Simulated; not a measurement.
# NbC (Niobocarbide, Fm-3m): optical mode 2 T1u, doublet against strain, fitted and tested on a withheld row

System: NbC (Niobocarbide, Fm-3m), 1 C and 1 Nb in the cell. From the study “NbC (Niobocarbide, Fm-3m) under uniaxial strain along [001]”.

Method: DFT LDA, scalar-relativistic, plane waves, PAW; PAW set soft_1. Settings shared by all rows: cutoff 420 eV. These are harmonic frequencies at zero temperature: anharmonic shifts, linewidths and thermal expansion are left out. The runs are without spin polarisation, although the cell has an odd electron count. The PAW files were made for PBE; the program adapts parts of them to the functional of the run, but their partial waves stay those of PBE, an approximation that was not tested in this session. Only the zone centre was solved, so an instability at another wavevector cannot show here.

Optical modes are counted from below at rest and tracked from member to member by their patterns, and modes that stay within 0.3 cm⁻¹ of each other stand once; labels, where given, are those at rest; the edges not held and the atoms are relaxed in each cell; all runs use 16×16×16 k points and Methfessel-Paxton smearing of 0.2 eV.

Computed values, one withheld:

| strain (%) | optical mode 2 T1u, doublet (cm⁻¹) |
| --- | --- |
| -4 | 520.45 |
| -3 | 532.48 |
| -2 | ? |
| -1 | 549.00 |
| 0 | 554.57 |
| 1 | 558.98 |
| 2 | 562.40 |
| 3 | 564.74 |
| 4 | 566.19 |

What optical mode 2 T1u, doublet should the row at strain = -2 % hold? Fit a suitable law to the other rows.

**Law.** A mode that keeps its pattern shifts smoothly with strain, linearly at first; a cubic holds the slope and its change. In symbols, ω = c0 + c1 x + c2 x² + c3 x³, x in %, with optical mode 2 T1u, doublet in cm⁻¹.

**Fit.** Least squares on 8 rows gives c0 = 554.754, c1 = 4.9829, c2 = -0.70625 and c3 = 0.045694.

| strain (%) | computed | fit | computed − fit |
| --- | --- | --- | --- |
| -4 | 520.45 | 520.598 | -0.148 |
| -3 | 532.48 | 532.215 | 0.265 |
| -1 | 549.00 | 549.019 | -0.019 |
| 0 | 554.57 | 554.754 | -0.184 |
| 1 | 558.98 | 559.076 | -0.096 |
| 2 | 562.40 | 562.260 | 0.140 |
| 3 | 564.74 | 564.580 | 0.160 |
| 4 | 566.19 | 566.310 | -0.120 |

At zero strain the mode shifts by 4.98 cm⁻¹, or 0.898 %, for each percent of strain.

**Prediction.** At strain = -2 % the law predicts 541.598 cm⁻¹. The computed value is 541.90 cm⁻¹, 0.302 above the prediction (0.1 % of it). The row lies between fitted rows, so this is an interpolation. The miss is 1.9 times the rms residual of the fit, 0.156.

Measured cost of this study's runs, whether or not they are used above (LDA, NbC, 2 atoms, cutoff 420 eV), all on 4 threads of Arm Neoverse V1, shared host:

| run | k-mesh | runs | wall time |
| --- | --- | --- | --- |
| cell relaxation | 8×8×8 | 1 | 1.3 s |
| cell relaxation | 16×16×16 | 10 | 2.9 to 7.6 s each |
| DFPT phonons | 16×16×16 | 9 | 9 to 23 s each |

[Hosts, paths, dates, database ids (printed as entryN), source tags and the programs' standing remarks are cut or masked in the printed files.]
